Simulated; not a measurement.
# Optical spectrum of NiH2S2 (model structure), level by level

Settings are changed, step by step, from a base run on NiH2S2 (model structure). The structure is a model built here, which may or may not match a known phase.

Calculated with an electronic-structure code; DFT, PBE, plane-wave PAW, default files, scalar-relativistic, independent-particle optical response without local fields.

## 1. The structure

The cell holds 5 atoms: 1 Ni, 2 S and 2 H. Cell: a = 3.851 Å, b = 3.851 Å, c = 33.521 Å, α = 90.0°, β = 90.0°, γ = 60.4°. All O replaced by S in a single layer of NiH2O2. Vacuum lies along c. The height across the vacuum is the one that the program set for its solve, not the one typed.

## 2. Relaxation

The structure was built or cut out here, so it is relaxed before any spectrum is computed.

This step: DFT, PBE, plane-wave PAW, default files, scalar-relativistic, relaxation.

The input, input.yaml:

```yaml
crystal:
  lattice:
    - [3.85100673, 0.0, 0.0]
    - [1.9024472, 3.34827531, 0.0]
    - [0.0, 0.0, 19.98172411]
  atoms:
    - { symbol: Ni, position: [0.33172704, 0.33172704, 0.5], spin: 1.0 }
    - { symbol: S, position: [0.66345408, 0.66345408, 0.43772273] }
    - { symbol: S, position: [0.0, 0.0, 0.56227727] }
    - { symbol: H, position: [0.66348674, 0.66348674, 0.37837114] }
    - { symbol: H, position: [0.99996735, 0.99996735, 0.62162886] }
  periodic: [true, true, false]
magnetization:
  spin_polarized: true
kpoints:
  mp_grid: { grid: [8, 8, 1] }
scf:
  occupations: { method: fermi_dirac, width: 0.05 }
hamiltonian:
  xc: pbe
  pseudopotentials: { kind: paw }
output:
  forces: true
  stress: true
relax:
  f_tol: 0.02
  max_steps: 50
  cell: {}
```

Started as:

```
$ dft run input.yaml --threads 4 --pin off --max-ram 8192MiB --backend cpu --events-out ev --progress --plain --runs-dir out
```

Numbers of over 12 decimals in the logs are rounded to 6 here.

What it wrote:

```text
[...]
cell:  # Å, volume = 394.3624 Å³
    - [3.685158, 0.011788, 0]
    - [1.830765, 3.198254, 0]
    - [0, 0, 33.521417]
  atoms:
    - { symbol: Ni, position: [0.331727, 0.331727, 0.298044] }
    - { symbol: S, position: [0.665067, 0.665067, 0.264287] }
    - { symbol: S, position: [-0.00161327, -0.00161327, 0.331801] }
    - { symbol: H, position: [0.664854, 0.664854, 0.223735] }
    - { symbol: H, position: [0.998600, 0.998600, 0.372353] }
[key lines of the parts left out:]
SCF converged after 8 iterations
Magnetization: 1.9704 μB (16.9852 up, 15.0148 down)
Free energy (F): -7676.014044 eV
Fermi energy:    -3.306577 eV
P = ½ c Tr σ = -0.0020 N/m
```

The job ended after 47 s (4 threads of Intel Xeon Platinum 8488C (Sapphire Rapids), shared host; peak memory 1 GiB).

With the open boundary the program solves in a cell lengthened to 33.5 Å along the normal; volumes below are of that cell.

Step by step:

| step | energy less that of the first step (eV) | largest force component (eV/Å) | volume (Å³) |
| --- | --- | --- | --- |
| 1 | 0.0000 | 7.4994 | 432.23 |
| 2 | -0.9052 | 2.5907 | 428.47 |
| 3 | -1.1861 | 0.7766 | 408.91 |
| 4 | -1.2216 | 0.0487 | 397.56 |
| 5 | -1.2232 | 0.0306 | 394.77 |
| 6 | -1.2234 | 0.0114 | 394.74 |
| 7 | -1.2235 | 0.0039 | 394.59 |
| 8* | -1.2206 | 0.0025 | 394.59 |
| 9 | -1.2207 | 0.0004 | 394.36 |
| 10* | -1.2207 | 0.0004 | 394.36 |

Relaxation steps marked * repeat the geometry before them on a plane-wave basis chosen anew for their cell, so energy and pressure can jump there.

Forces are held to the 4 operations that the run works with; a distortion that breaks them can't arise in this run.

| cell as run | before | after | change |
| --- | --- | --- | --- |
| a (Å) | 3.851 | 3.685 | -4.3 % |
| b (Å) | 3.851 | 3.685 | -4.3 % |
| γ (°) | 60.40 | 60.03 | -0.6 % |

The atoms that moved most (Å, along periodic axes as changes of fractional coordinates times the final cell, across vacuum about the mean position):

```csv
atom,dx,dy,dz,length
S3,-0.009,-0.005,-0.113,0.113
S2,0.009,0.005,0.113,0.113
H4,0.008,0.004,-0.061,0.061
H5,-0.008,-0.004,0.061,0.061
```

The relaxed structure:

```xyz
5
Lattice="3.6852 0.0118 0.0000 1.8308 3.1983 0.0000 0.0000 0.0000 33.5214" Properties=species:S:1:pos:R:3
Ni    1.8298    1.0649    9.9909
S     3.6685    2.1349    8.8593
S    -0.0089   -0.0052   11.1224
H     3.6673    2.1342    7.4999
H     5.5082    3.2055   12.4818
```

The relaxation ends with a largest force component of 3.7e-4 eV/Å.

## 3. Spectrum

With the density converged, the vertical transitions are summed over the zone.

This step: DFT, PBE, plane-wave PAW, default files, scalar-relativistic, independent-particle optical response without local fields.

The input, input.yaml:

```yaml
crystal:
  lattice:
    - [3.6851582816, 0.0117883687, 0.0]
    - [1.8307653693, 3.1982540063, 0.0]
    - [0.0, 0.0, 19.98]
  atoms:
    - { symbol: Ni, position: [0.331727042, 0.331727042, 0.5], spin: 1.0 }
    - { symbol: S, position: [0.6650673517, 0.6650673517, 0.4433641129] }
    - { symbol: S, position: [-0.0016132677, -0.0016132677, 0.5566358871] }
    - { symbol: H, position: [0.6648541562, 0.6648541562, 0.3753281653] }
    - { symbol: H, position: [0.9985999278, 0.9985999278, 0.6246718347] }
magnetization:
  spin_polarized: true
kpoints:
  mp_grid: { grid: [8, 8, 1] }
scf:
  occupations: { method: gaussian, width: 0.02 }
hamiltonian:
  xc: pbe
  pseudopotentials: { kind: paw }
output:
  optics:
    e_range: [0, 12]
    de: 0.05
    sigma: 0.15
    nscf_kmesh: { grid: [12, 12, 1] }
    bands: { spectra_wanted_up_to: 12 }
```

What it wrote:

```text
[...]
Crystal: 5 atoms, lattice volume = 235.055 Å³
Basis set: ecut = 420 eV, 4603 PW (Γ)
Bands: 22, of which v1, the nominal top of the filled ones, is band 16 counted from 1 (15 counted from 0)
[...]
k-points: 21 of 64
[...]
SCF 1 converged in 15 iterations: F = -7676.012750 eV  dr2 = 1.84e-13
[...]
SCF converged after 15 iterations
Magnetization: 2.0000 μB (17.0000 up, 15.0000 down)
[...]
Free energy (F): -7676.012750 eV
[...]
Fermi energy:    -0.516417 eV
[...]
(head of the table of spectra)
# eps_inf(xx yy zz) = 2.947489 2.948127 2.426280
# eps_inf_bands = all
# eps_inf_summed_bands(xx yy zz) = 2.922627 2.923262 2.402929
# eps_inf_completed(xx yy zz) = 2.947489 2.948127 2.426280
# k_sum = mesh_cells
# eps2_relative_error = 0.0006
# eps_inf_relative_error = 0.0040
# f_sum_n_eff(xx yy zz) = 15.143396 15.142987 15.612363 of n_electrons = 32.000000
# f_sum_n_eff_momentum_only(xx yy zz) = 16.651151 16.651078 17.477599
# n_bands = 56
# n_bands_set_by = photon_energy
# valid_up_to_ev = 16.067127
# evaluated_top_ev = 124.050000
# all_electron_strengths = true
# band_completion = completed
# lanczos_steps = 9
# wanted_up_to_ev = 12.000000
# change_inside_cells = 0.0005 (estimated)
```

Elapsed: 36 s, on 4 threads; peak memory 1.7 GiB; 2.3 min of CPU time.

Numbers from this step:

- magnetization: 2 μB
- absolute magnetization: 2.076 μB
- site moments: 1.325, 0.06073, 0.06073, 0.006051, 0.006051 μB
- static polarisability along x: 3.096 Å
- onset (0.5 % absorbance, or the direct gap if higher): 1.498 eV
- strongest absorbance peak: 6.973 eV
- peak absorbance: 15.07 %
- least direct gap on the mesh: 1.498 eV
- bands summed: 56
- spectra valid up to: 16.07 eV
- program's estimate of the k-sum error in Im epsilon: 0.06 %
- electrons in the f-sum: 15.14

Table of absorbance of the free sheet, E ∥ x or y by photon energy; read off at these points:

| photon energy (eV) | absorbance of the free sheet, E ∥ x or y (%) |
| --- | --- |
| 1.00 | 0 |
| 1.50 | 1.10 |
| 2.00 | 2.16 |
| 2.25 | 3.69 |
| 2.50 | 2.34 |
| 3.00 | 4.61 |
| 3.20 | 9.30 |
| 3.50 | 7.00 |
| 4.00 | 5.19 |
| 4.50 | 4.21 |
| 5.00 | 1.89 |
| 5.50 | 2.86 |
| 6.00 | 5.36 |
| 6.50 | 11.1 |
| 7.00 | 15.0 |
| 7.50 | 12.1 |
| 8.00 | 12.0 |
| 8.50 | 8.83 |
| 9.00 | 7.91 |
| 9.50 | 11.4 |
| 10.00 | 9.96 |
| 10.50 | 11.1 |
| 10.65 | 12.0 |
| 11.00 | 10.0 |
| 11.50 | 8.33 |
| 12.00 | 6.91 |

## 4. Functional r2SCAN

The geometry of step 3 again, with the functional and the cutoff changed.

One rung up from the GGA: a meta-GGA.

This step: DFT, r2SCAN, plane-wave PAW, default files, scalar-relativistic, independent-particle optical response without local fields.

input.yaml: that of step 3 with these lines changed.

```diff
@@ -18,3 +18,3 @@
 hamiltonian:
-  xc: pbe
+  xc: r2scan
   pseudopotentials: { kind: paw }
```

Total energies of two functionals don't compare. The cutoff isn't typed and follows the default for these files.

What it wrote:

```text
[...]
Crystal: 5 atoms, lattice volume = 235.055 Å³
Basis set: ecut = 500 eV, 6013 PW (Γ), exchange–correlation on 108×108×600 points (64 copies of the dense FFT grid, shifted against one another)
Bands: 22, of which v1, the nominal top of the filled ones, is band 16 counted from 1 (15 counted from 0)
[...]
k-points: 21 of 64
[...]
SCF 1 converged in 18 iterations: F = -7689.952235 eV  dr2 = 6.49e-13
[...]
SCF converged after 18 iterations
Magnetization: 2.0000 μB (17.0000 up, 15.0000 down)
[...]
Free energy (F): -7689.952235 eV
[...]
Fermi energy:    -0.402750 eV
[...]
(head of the table of spectra)
# eps_inf(xx yy zz) = 2.385031 2.385288 2.181197
# eps_inf_bands = all
# eps_inf_summed_bands(xx yy zz) = 2.360299 2.360555 2.158340
# eps_inf_completed(xx yy zz) = 2.385031 2.385288 2.181197
# k_sum = mesh_cells
# eps2_relative_error = 0.0007
# eps_inf_relative_error = 0.0043
# f_sum_n_eff(xx yy zz) = 15.809138 15.808406 16.351436 of n_electrons = 32.000000
# f_sum_n_eff_momentum_only(xx yy zz) = 15.683475 15.682620 16.513683
# n_bands = 54
# n_bands_set_by = photon_energy
# valid_up_to_ev = 16.566603
# evaluated_top_ev = 128.650000
# all_electron_strengths = true
# band_completion = completed
# lanczos_steps = 9
# wanted_up_to_ev = 12.000000
# change_inside_cells = 0.0003 (estimated)
```

Run time: 77 s. Hardware: 4 threads; peak memory 2.2 GiB.

Read-outs, printed or worked out from the files:

* absolute magnetization: 2.125 μB
* site moments: 1.456, 0.05362, 0.05362, 0.002992, 0.002992 μB
* static polarisability along x: 2.202 Å
* onset (0.5 % absorbance, or the direct gap if higher): 2.498 eV
* strongest absorbance peak: 7.604 eV
* peak absorbance: 15.50 %
* least direct gap on the mesh: 2.498 eV
* bands summed: 54
* spectra valid up to: 16.57 eV
* program's estimate of the k-sum error in Im epsilon: 0.07 %
* electrons in the f-sum: 15.81

The runs together. The absorbance of the free sheet by photon energy; read off at these points:

```
photon energy (eV)  base run (%)  functional r2SCAN (%)
              1.00             0                      0
              1.50          1.10                      0
              2.00          2.16                      0
              2.25          3.69                 0.0621
              2.50          2.34                   2.03
              3.00          4.61                   4.07
              3.20          9.30                   2.29
              3.50          7.00                   2.83
              4.00          5.19                   8.53
              4.50          4.21                   5.45
              5.00          1.89                   6.33
              5.50          2.86                   2.04
              6.00          5.36                   1.67
              6.50          11.1                   6.02
              7.00          15.0                   12.0
              7.50          12.1                   15.4
              7.60          11.7                   15.5
              8.00          12.0                   13.5
              8.50          8.83                   12.0
              9.00          7.91                   9.96
              9.50          11.4                   8.91
             10.00          9.96                   10.4
             10.50          11.1                   11.2
             10.65          12.0                   11.0
             11.00          10.0                   12.1
             11.50          8.33                   10.8
             12.00          6.91                   9.44
```

The static polarisability goes from 3.10 to 2.20 Å, the least direct gap goes from 1.50 to 2.50 eV, the onset goes from 1.50 to 2.50 eV and the strongest peak goes from 6.97 to 7.60 eV, at 2.1 times the base run's time.

## 5. Line width, 0.03 eV

The broadening is typed; it stands in for lifetimes and for the finite mesh, and it sets peak heights.

This step: DFT, PBE, plane-wave PAW, default files, scalar-relativistic, independent-particle optical response without local fields.

input.yaml: that of step 4 with these lines changed.

```diff
@@ -18,3 +18,3 @@
 hamiltonian:
-  xc: r2scan
+  xc: pbe
   pseudopotentials: { kind: paw }
@@ -24,3 +24,3 @@
     de: 0.05
-    sigma: 0.15
+    sigma: 0.03
     nscf_kmesh: { grid: [12, 12, 1] }
```

What it wrote:

```text
[...]
Crystal: 5 atoms, lattice volume = 235.055 Å³
Basis set: ecut = 420 eV, 4603 PW (Γ)
Bands: 22, of which v1, the nominal top of the filled ones, is band 16 counted from 1 (15 counted from 0)
[...]
k-points: 21 of 64
[...]
SCF 1 converged in 15 iterations: F = -7676.012750 eV  dr2 = 1.84e-13
[...]
SCF converged after 15 iterations
Magnetization: 2.0000 μB (17.0000 up, 15.0000 down)
[...]
Free energy (F): -7676.012750 eV
[...]
Fermi energy:    -0.516417 eV
[...]
(head of the table of spectra)
# eps_inf(xx yy zz) = 2.945392 2.946024 2.425762
# eps_inf_bands = all
# eps_inf_summed_bands(xx yy zz) = 2.919454 2.920084 2.401331
# eps_inf_completed(xx yy zz) = 2.945392 2.946024 2.425762
# k_sum = mesh_cells
# eps2_relative_error = 0.0007
# eps_inf_relative_error = 0.0039
# f_sum_n_eff(xx yy zz) = 15.056642 15.055911 15.534090 of n_electrons = 32.000000
# f_sum_n_eff_momentum_only(xx yy zz) = 16.524587 16.523704 17.395917
# n_bands = 54
# n_bands_set_by = photon_energy
# valid_up_to_ev = 16.067242
# evaluated_top_ev = 123.050000
# all_electron_strengths = true
# band_completion = completed
# lanczos_steps = 10
# wanted_up_to_ev = 12.000000
# change_inside_cells = 0.0005 (estimated)
```

Run time: 39 s. Hardware: 4 threads; peak memory 1.7 GiB; 2.5 min of CPU time.

Numbers from this step:

* absolute magnetization: 2.076 μB
* site moments: 1.325, 0.06073, 0.06073, 0.006051, 0.006051 μB
* static polarisability along x: 3.093 Å
* onset (0.5 % absorbance, or the direct gap if higher): 1.498 eV
* strongest absorbance peak: 6.895 eV
* peak absorbance: 16.51 %
* least direct gap on the mesh: 1.498 eV
* spectra valid up to: 16.07 eV
* electrons in the f-sum: 15.06

The static polarisability hardly moves (3.096 to 3.093 Å), the least direct gap stays at 1.50 eV, the onset stays at 1.50 eV and the strongest peak goes from 6.97 to 6.89 eV, at about the same cost.

## 6. Functional PBEsol

The cell stays as it is, so only the potential changes with the functional.

This step: DFT, PBEsol, plane-wave PAW, default files, scalar-relativistic, independent-particle optical response without local fields.

input.yaml: that of step 5 with these lines changed.

```diff
@@ -18,3 +18,3 @@
 hamiltonian:
-  xc: pbe
+  xc: pbesol
   pseudopotentials: { kind: paw }
@@ -24,3 +24,3 @@
     de: 0.05
-    sigma: 0.03
+    sigma: 0.15
     nscf_kmesh: { grid: [12, 12, 1] }
```

What it wrote:

```text
[...]
Crystal: 5 atoms, lattice volume = 235.055 Å³
Basis set: ecut = 420 eV, 4603 PW (Γ)
Bands: 22, of which v1, the nominal top of the filled ones, is band 16 counted from 1 (15 counted from 0)
[...]
k-points: 21 of 64
[...]
SCF 1 converged in 16 iterations: F = -7606.443396 eV  dr2 = 2.40e-12
[...]
SCF converged after 16 iterations
Magnetization: 2.0000 μB (17.0000 up, 15.0000 down)
[...]
Free energy (F): -7606.443396 eV
[...]
Fermi energy:    -0.548995 eV
[...]
(head of the table of spectra)
# eps_inf(xx yy zz) = 3.103913 3.104651 2.461080
# eps_inf_bands = all
# eps_inf_summed_bands(xx yy zz) = 3.079008 3.079744 2.437625
# eps_inf_completed(xx yy zz) = 3.103913 3.104651 2.461080
# k_sum = mesh_cells
# eps2_relative_error = 0.0007
# eps_inf_relative_error = 0.0040
# f_sum_n_eff(xx yy zz) = 15.173844 15.173419 15.628384 of n_electrons = 32.000000
# f_sum_n_eff_momentum_only(xx yy zz) = 16.688147 16.688108 17.495714
# n_bands = 56
# n_bands_set_by = photon_energy
# valid_up_to_ev = 16.015699
# evaluated_top_ev = 123.650000
# all_electron_strengths = true
# band_completion = completed
# lanczos_steps = 9
# wanted_up_to_ev = 12.000000
# change_inside_cells = 0.0005 (estimated)
```

It took 34 s on 4 threads; peak memory 1.6 GiB.

Numbers from this step:

```
magnetization                                         : 2.000 μB
absolute magnetization                                : 2.069 μB
site moments                                          : 1.303, 0.06273, 0.06273, 0.006365, 0.006365 μB
static polarisability along x                         : 3.345 Å
onset (0.5 % absorbance, or the direct gap if higher) : 1.342 eV
strongest absorbance peak                             : 6.911 eV
peak absorbance                                       : 15.13 %
least direct gap on the mesh                          : 1.342 eV
bands summed                                          : 56
spectra valid up to                                   : 16.02 eV
electrons in the f-sum                                : 15.17
```

The runs together. Absorbance of the free sheet against photon energy; read off at these points:

```
photon energy (eV)  base run (%)  functional PBEsol (%)
             1.000             0                0.00101
             1.250        0.0181                  0.360
             1.500          1.10                   2.20
             1.750          2.49                   2.07
             2.000          2.16                   2.85
             2.250          3.69                   3.29
             2.500          2.34                   2.36
             2.750          2.89                   3.00
             3.000          4.61                   6.58
             3.200          9.30                   9.19
             3.250          9.24                   8.59
             3.500          7.00                   7.02
             3.750          5.56                   5.37
             4.000          5.19                   5.62
             4.250          5.40                   5.45
             4.500          4.21                   3.50
             4.750          2.35                   2.16
             5.000          1.89                   1.98
             5.250          2.04                   2.29
             5.500          2.86                   3.95
             5.750          5.03                   5.32
             6.000          5.36                   6.52
             6.250          8.78                   10.8
             6.500          11.1                   11.1
             6.750          13.1                   14.0
             6.900          14.9                   15.1
             6.950          15.0                   15.1
             7.000          15.0                   14.8
             7.250          13.7                   12.9
             7.500          12.1                   11.7
             7.750          11.9                   12.4
             8.000          12.0                   11.3
             8.250          9.36                   9.01
             8.500          8.83                   8.97
             8.750          8.55                   8.03
             9.000          7.91                   7.84
             9.250          9.91                   10.5
             9.450          11.5                   11.1
             9.500          11.4                   10.8
             9.750          9.67                   9.51
            10.000          9.96                   10.1
            10.250          10.7                   10.8
            10.500          11.1                   11.8
            10.550          11.5                   11.9
            10.650          12.0                   11.7
            10.750          11.7                   11.2
            11.000          10.0                   9.77
            11.250          8.62                   8.61
            11.500          8.33                   8.59
            11.750          8.85                   8.39
            12.000          6.91                   6.52
```

The static polarisability goes from 3.10 to 3.35 Å, the least direct gap goes from 1.50 to 1.34 eV, the onset goes from 1.50 to 1.34 eV and the strongest peak goes from 6.97 to 6.91 eV, at about the same cost.

[end of part 1 of 2]

[Logs are printed without paths, hosts, clocks, repeated set-up lines and the standing remarks that a program may print on its own settings, such as how far it seeks lower states.]

[Hosts, paths, dates, database ids (printed as entryN), source tags and the programs' standing remarks are cut or masked in the printed files.]
